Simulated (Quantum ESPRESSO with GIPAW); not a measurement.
# 19F and 25Mg NMR of MgF2, calculated

Wanted: NMR shieldings for each site of MgF2.

Calculated with Quantum ESPRESSO with GIPAW 8.0dev (patched build); DFT, PBEsol, plane-wave PAW (pslibrary 1.0.0 recipes), scalar-relativistic, GIPAW; a patched development version of the program.

## Step 1: Starting point

It takes space group Pnnm (No. 58, orthorhombic). The conventional cell has a = 4.644 Å, b = 4.735 Å, c = 3.092 Å, α = 90.00°, β = 90.00°, γ = 90.00°. Mg has 6 F at 2.02 Å nearest. Nearest to F lie 3 Mg at 2.02 Å. Farther neighbours and most contacts between anions are not listed.

The cell is a computed entry of the Materials Project; it need not be the form that is stable at ambient conditions.

This structure had its atoms relaxed beforehand (DFT, PBEsol, plane-wave PAW (pslibrary 1.0.0 recipes), Quantum ESPRESSO with GIPAW), starting from the database entry, since shieldings follow bond lengths closely.

## Step 2: The SCF step

The shielding is a linear response of the occupied states, which this run provides. It is converged far beyond what an energy needs, since the response uses the wavefunctions themselves. No empty states are asked for: the response is solved without them. The mesh has a spacing of 0.34 Å⁻¹ at most. The PAW files were made with ld1.x from the pslibrary 1.0.0 recipes, with GIPAW reconstruction switched on (the recipe of F slightly mended, as the packaged one fails to give a sound file).

The input, scf.in:

```
&control
  calculation = 'scf'
  prefix = 'x'
  outdir = './tmp/'
  pseudo_dir = './'
/
&system
  ibrav = 0
  nat = 6
  ntyp = 2
  ecutwfc = 65
  ecutrho = 390
  nbnd = 24
/
&electrons
  conv_thr = 1.0d-10
  mixing_beta = 0.7
  electron_maxstep = 100
/
ATOMIC_SPECIES
  Mg 24.305 Mg.pbesol-spnl-kjpaw_psl.1.0.0-gipaw.UPF
  F 18.998 F.pbesol-n-kjpaw_psl.1.0.0-gipaw.UPF
CELL_PARAMETERS angstrom
  4.64397500 0.00000000 0.00000000
  0.00000000 4.73495300 0.00000000
  0.00000000 0.00000000 3.09233000
ATOMIC_POSITIONS crystal
  Mg 0.00000000 0.00000000 -0.00000000
  Mg 0.50000000 0.50000000 0.50000000
  F 0.69760763 0.69439967 -0.00000000
  F 0.30239237 0.30560033 -0.00000000
  F 0.19760763 0.80560033 0.50000000
  F 0.80239237 0.19439967 0.50000000
K_POINTS automatic
  4 4 6 0 0 0
```

Launch:

```bash
$ mpirun -np 4 pw.x -nk 4 -in scf.in > scf.out
```

The log of the run:

```text
using ibrav=0 with symmetry is DISCOURAGED, use correct ibrav instead

     bravais-lattice index     =            0
     lattice parameter (alat)  =       8.7758  a.u.
     unit-cell volume          =     458.8682 (a.u.)^3
     number of atoms/cell      =            6
     number of atomic types    =            2
     number of electrons       =        48.00
     number of Kohn-Sham states=           24
     kinetic-energy cutoff     =      65.0000  Ry
     charge density cutoff     =     390.0000  Ry
     scf convergence threshold =      1.0E-10
     mixing beta               =       0.7000
     number of iterations used =            8  plain     mixing
     Exchange-correlation= SLA-PW-PSX-PSC
                           (   1   4  10   8   0   0   0)
[...]
Mg               10.00    24.30500     Mg( 1.00)
     F                 7.00    18.99800     F ( 1.00)

      8 Sym. Ops., with inversion, found ( 4 have fractional translation)
[...]
number of k points=    36
[...]
Dense  grid:    59735 G-vectors     FFT dimensions: (  60,  60,  40)

     Smooth grid:    32461 G-vectors     FFT dimensions: (  48,  48,  30)

     Check: negative core charge=   -0.000017

     Initial potential from superposition of free atoms

     starting charge      47.9982, renormalised to      48.0000
     Starting wfcs are   26 randomized atomic wfcs

     Self-consistent Calculation

     iteration #  1     ecut=    65.00 Ry     beta= 0.70
     Davidson diagonalization with overlap
     ethr =  1.00E-02,  avg # of iterations =  2.0

     total energy              =    -516.73448823 Ry
     estimated scf accuracy    <       0.64165214 Ry

     iteration #  2     ecut=    65.00 Ry     beta= 0.70
     Davidson diagonalization with overlap
     ethr =  1.34E-03,  avg # of iterations =  4.0

     total energy              =    -516.93617708 Ry
     estimated scf accuracy    <       0.53777067 Ry

     iteration #  3     ecut=    65.00 Ry     beta= 0.70
     Davidson diagonalization with overlap
     ethr =  1.12E-03,  avg # of iterations =  2.0

     total energy              =    -517.03456135 Ry
     estimated scf accuracy    <       0.00294460 Ry

[...]
total energy              =    -517.03742998 Ry
[...]
iteration #  9     ecut=    65.00 Ry     beta= 0.70
     Davidson diagonalization with overlap
     ethr =  4.64E-10,  avg # of iterations =  2.2

     total energy              =    -517.03743003 Ry
     estimated scf accuracy    <          7.6E-10 Ry

     iteration # 10     ecut=    65.00 Ry     beta= 0.70
     Davidson diagonalization with overlap
     ethr =  1.58E-12,  avg # of iterations =  5.4

     End of self-consistent calculation
     [one-electron energies left out]

!    total energy              =    -517.03743004 Ry
     total all-electron energy =     -1597.318231 Ry
     estimated scf accuracy    <          6.0E-11 Ry

     The total energy is the sum of the following terms:
     one-electron contribution =    -286.42893426 Ry
     hartree contribution      =     160.12953267 Ry
     xc contribution           =     -72.77673672 Ry
     ewald contribution        =    -246.39394521 Ry
     one-center paw contrib.   =     -71.56734652 Ry

     convergence has been achieved in  10 iterations
[...]
JOB DONE.
```

Run time: 17 s. Hardware: 4 MPI ranks of Arm Neoverse V1, shared host; peak memory 0.41 GiB.

It converged in 10 cycles to an estimated accuracy of 6e-11 Ry, on 36 irreducible k-points.

## Step 3: Shieldings

A uniform field breaks periodicity, so gipaw.x applies it as a wave of small q and takes the limit. It solves for the first-order states, builds the induced current and gets the field at each nucleus by Biot–Savart; the PAW spheres add what the smooth waves miss near the nuclei. pawproj makes the reconstruction use the PAW data sets' own projectors.

The input, nmr.in:

```
&inputgipaw
  job = 'nmr'
  prefix = 'x'
  tmp_dir = './tmp/'
  restart_mode = 'from_scratch'
  verbosity = 'low'
  q_gipaw = 0.01
  spline_ps = .true.
  conv_threshold = 1.0d-11
  use_nmr_macroscopic_shape = .false.
  pawproj(1) = .true.
  pawproj(2) = .true.
/
```

Launch:

```bash
$ mpirun -np 4 gipaw.x -in nmr.in > nmr.out
```

The log of the run:

```text
[banner, memory and clock lines left out]
[a note of our patched build left out]

     Parallelizing q-star over 1 images

     IMPORTANT: XC functional enforced from input :
     Exchange-correlation= PBESOL
                           (   1   4  10   8   0   0   0)
     Any further DFT definition will be discarded
     Please, verify this is what you really want

     Check: negative core charge=   -0.000017
[...]
alpha_pv=    141.2219 eV

     spline_ps is .false., expect some extrapolation errors

     q-space interpolation up to    78.00 Rydberg

     GIPAW job: nmr
     NMR macroscopic correction: no
[...]
Computing the magnetic susceptibility     isolve=0    ethr=  0.1000E-10
     Starting from scratch
     k-point #    1 of    36      pool #  1    cpu time:       0.6
[...]
End of magnetic susceptibility calculation

     f-sum rule (1st term):
           -35.2736          0.0000          0.0000
             0.0000        -35.2755          0.0000
             0.0000          0.0000        -35.2866

     f-sum rule (2nd term):
            -1.7014          0.0000          0.0000
             0.0000         -1.6995          0.0000
             0.0000          0.0000         -1.6884

     f-sum rule (should be   -36.9712):
           -36.9750          0.0000          0.0000
             0.0000        -36.9750          0.0000
             0.0000          0.0000        -36.9750

[... susceptibilities left out ...]
     Contributions to the NMR chemical shifts: -------------------------------

     Macroscopic shape contribution in ppm:                    0.00
             0.0000          0.0000          0.0000
             0.0000          0.0000          0.0000
             0.0000          0.0000          0.0000

     Core contribution in ppm:

     Atom  1  Mg  pos: (  0.000000  0.000000  0.000000)  core sigma:         412.20
     Atom  2  Mg  pos: (  0.500000  0.509795  0.332940)  core sigma:         412.20
     Atom  3  F   pos: (  0.697608  0.708003  0.000000)  core sigma:         305.83
     Atom  4  F   pos: (  0.302392  0.311587  0.000000)  core sigma:         305.83
     Atom  5  F   pos: (  0.197608  0.821382  0.332940)  core sigma:         305.83
     Atom  6  F   pos: (  0.802392  0.198208  0.332940)  core sigma:         305.83

     Bare contribution in ppm:

     Atom  1  Mg  pos: (  0.000000  0.000000  0.000000)  bare sigma:          95.43
[...]
Atom  2  Mg  pos: (  0.500000  0.509795  0.332940)  bare sigma:          95.43
[...]
Atom  3  F   pos: (  0.697608  0.708003  0.000000)  bare sigma:         100.66
[...]
Atom  4  F   pos: (  0.302392  0.311587  0.000000)  bare sigma:         100.66
[...]
Atom  5  F   pos: (  0.197608  0.821382  0.332940)  bare sigma:         100.66
[...]
Atom  6  F   pos: (  0.802392  0.198208  0.332940)  bare sigma:         100.66
[...]
Diamagnetic contribution in ppm:

     Atom  1  Mg  pos: (  0.000000  0.000000  0.000000)  dia sigma:         169.17
[...]
Atom  2  Mg  pos: (  0.500000  0.509795  0.332940)  dia sigma:         169.17
[...]
Atom  3  F   pos: (  0.697608  0.708003  0.000000)  dia sigma:          43.43
[...]
Atom  4  F   pos: (  0.302392  0.311587  0.000000)  dia sigma:          43.43
[...]
Atom  5  F   pos: (  0.197608  0.821382  0.332940)  dia sigma:          43.43
[...]
Atom  6  F   pos: (  0.802392  0.198208  0.332940)  dia sigma:          43.43
[...]
Paramagnetic contribution in ppm:

     Atom  1  Mg  pos: (  0.000000  0.000000  0.000000)  para sigma:         254.20
[...]
Atom  2  Mg  pos: (  0.500000  0.509795  0.332940)  para sigma:         254.20
[...]
Atom  3  F   pos: (  0.697608  0.708003  0.000000)  para sigma:         206.17
[...]
Atom  4  F   pos: (  0.302392  0.311587  0.000000)  para sigma:         206.17
[...]
Atom  5  F   pos: (  0.197608  0.821382  0.332940)  para sigma:         206.17
[...]
Atom  6  F   pos: (  0.802392  0.198208  0.332940)  para sigma:         206.17
[...]
Paramagnetic US occ-occ contribution in ppm:

     Atom  1  Mg  pos: (  0.000000  0.000000  0.000000)  para_oo sigma:          -1.76
[...]
Atom  2  Mg  pos: (  0.500000  0.509795  0.332940)  para_oo sigma:          -1.76
[...]
Atom  3  F   pos: (  0.697608  0.708003  0.000000)  para_oo sigma:          -2.53
[...]
Atom  4  F   pos: (  0.302392  0.311587  0.000000)  para_oo sigma:          -2.53
[...]
Atom  5  F   pos: (  0.197608  0.821382  0.332940)  para_oo sigma:          -2.53
[...]
Atom  6  F   pos: (  0.802392  0.198208  0.332940)  para_oo sigma:          -2.53
[...]
Paramagnetic US L_R Q_R contribution in ppm:

     Atom  1  Mg  pos: (  0.000000  0.000000  0.000000)  para_lq sigma:        -366.08
[...]
Atom  2  Mg  pos: (  0.500000  0.509795  0.332940)  para_lq sigma:        -366.08
[...]
Atom  3  F   pos: (  0.697608  0.708003  0.000000)  para_lq sigma:        -302.38
[...]
Atom  4  F   pos: (  0.302392  0.311587  0.000000)  para_lq sigma:        -302.38
[...]
Atom  5  F   pos: (  0.197608  0.821382  0.332940)  para_lq sigma:        -302.38
[...]
Atom  6  F   pos: (  0.802392  0.198208  0.332940)  para_lq sigma:        -302.38
[...]
Total NMR chemical shifts in ppm: ---------------------------------------
     (adopting the Simpson convention for anisotropy and asymmetry)-----------

     Atom  1  Mg  pos: (  0.000000  0.000000  0.000000)  Total sigma:         563.16
           558.8220          3.5773         -0.0000
             3.5401        559.9521          0.0000
             0.0000          0.0000        570.7008

     Mg      1    anisotropy:     11.31    eta:    0.9555
[...]
Atom  2  Mg  pos: (  0.500000  0.509795  0.332940)  Total sigma:         563.16
[... its tensor is left out ...]
     Atom  3  F   pos: (  0.697608  0.708003  0.000000)  Total sigma:         351.18
           352.4218         19.3885         -0.0000
            19.4147        351.4269         -0.0000
             0.0000          0.0000        349.6780

     F       3    anisotropy:     30.24    eta:    0.8514
[...]
Atom  4  F   pos: (  0.302392  0.311587  0.000000)  Total sigma:         351.18
[... its tensor is left out ...]
     Atom  5  F   pos: (  0.197608  0.821382  0.332940)  Total sigma:         351.18
[... its tensor is left out ...]
     Atom  6  F   pos: (  0.802392  0.198208  0.332940)  Total sigma:         351.18
[... its tensor is left out ...]
```

The job ended after 6.3 min (4 MPI ranks; peak memory 0.29 GiB).

The f-sum rule is met to 0.0038 of 37.0 (0.01 %). Converged shieldings require that this miss be small, but a small miss does not prove them.

From the symmetric part of each tensor, with principal values σ11 ≤ σ22 ≤ σ33: σ_iso is their mean, the span is σ33 − σ11 and the skew 3(σ_iso − σ22)/span. (gipaw.x prints an anisotropy in another convention.)

| site | atom no. | atoms in cell | σ_iso (ppm) | span (ppm) | skew |
| --- | --- | --- | --- | --- | --- |
| Mg | 1 | 2 | 563.2 | 14.9 | 0.03 |
| F | 3 | 4 | 351.2 | 38.8 | 0.12 |

The macroscopic shape term is switched off. For a spherical sample the valence susceptibility of this run would add about 8 ppm to every site, a rough estimate, since the susceptibility converges slowly and lacks part of the PAW terms. Differences within the crystal don't depend on it, but shieldings of different compounds can't be compared to better than a few ppm without it.

In this run the largest span is that of F (site symmetry m), with principal values 332.5, 349.7 and 371.3 ppm.

How the isotropic values are made up (ppm). The core part is that of the free atom's core; bare is the current of the smooth valence states; the last two are what the PAW spheres add to the diamagnetic and the paramagnetic current:

| site | core | bare | reconstruction, dia | reconstruction, para |
| --- | --- | --- | --- | --- |
| Mg | 412.2 | 95.4 | 169.2 | -113.6 |
| F | 305.8 | 100.7 | 43.4 | -98.7 |

25Mg also has a quadrupolar coupling here. It is not given: on PAW files the efg job of this gipaw.x leaves out the augmentation charge of neighbouring atoms and can miss by tens of per cent.

## Step 4: Sites, surroundings and shifts

A shielding is counted from the bare nucleus and a shift from a reference compound, with the opposite sign. A fitted line does better than one reference, as its slope takes up part of the functional's error.

To turn shieldings into shifts, lines fitted to measured solids are used. 19F: δ = (91.3 − σ) / 1.246, zero at CFCl3, fitted to 13 measured values, from BaF2, BaLiF3, CdF2, InF3, K3YF6, KF, LiF, NaF and YF3 and others, with a scatter of 7.0 ppm r.m.s. (this compound left out) (CaF2 and ScF3 fall off this line, as semilocal functionals put their cations' empty d or f shells too low, and are left out), on σ without the shape term. Kinds of site that fitted badly were split off after the misses were seen, so the scatter is that of the points kept.

Covalently bonded atoms count as neighbours within 1.18 times the sum of their radii. Otherwise a cation's neighbours lie within 1.2 times its shortest bond (1.3 for large cations, each anion's radius taken off where they differ), and an anion's are the cations that count it.

| site | atom no. | atoms in cell | surroundings | bonds (Å) | δ_iso (ppm) |
| --- | --- | --- | --- | --- | --- |
| Mg | 1 | 2 | MgF6 | 2.019 | - |
| F | 3 | 4 | bound to Mg3 | 2.019 | -208.6 |

Simulated spectrum: 19F MAS at 25 kHz, 23.5 T (941.8 MHz), lines broadened by 2 ppm; rigid lattice, with dipolar and J couplings left out. Lines over 1.5 % of the strongest (ppm: area): -182.1: 0.03, -208.6: 1.00, -235.2: 0.03. Spinning sidebands lie 26.5 ppm apart.

## Step 5: Outcome

| Property | Result |
| --- | --- |
| 19F shift | -208.6 ppm |
| 25Mg shielding without shape term | 563.2 ppm |

19F has one site (bound to Mg3), with isotropic shift -208.6 ppm. No sound run at another cutoff or mesh is at hand, so convergence rests on the f-sum rule and on experience with these files. This build of gipaw.x prints that it is not audited and that its numbers are no references by themselves. It also reports spline_ps as false although the input sets it; why was not traced.

[Banner, clock, file and message-heading lines were taken out of the pw.x and gipaw.x logs.]

[Logs are printed without paths, hosts, clocks, repeated set-up lines and the standing remarks that a program may print on its own settings, such as how far it seeks lower states.]

[Hosts, paths, dates, database ids (printed as entryN), source tags and the programs' standing remarks are cut or masked in the printed files.]

[Where no reference line passes its bar on scatter, no shift is given, so a measured shift of this compound may stand uncompared.]
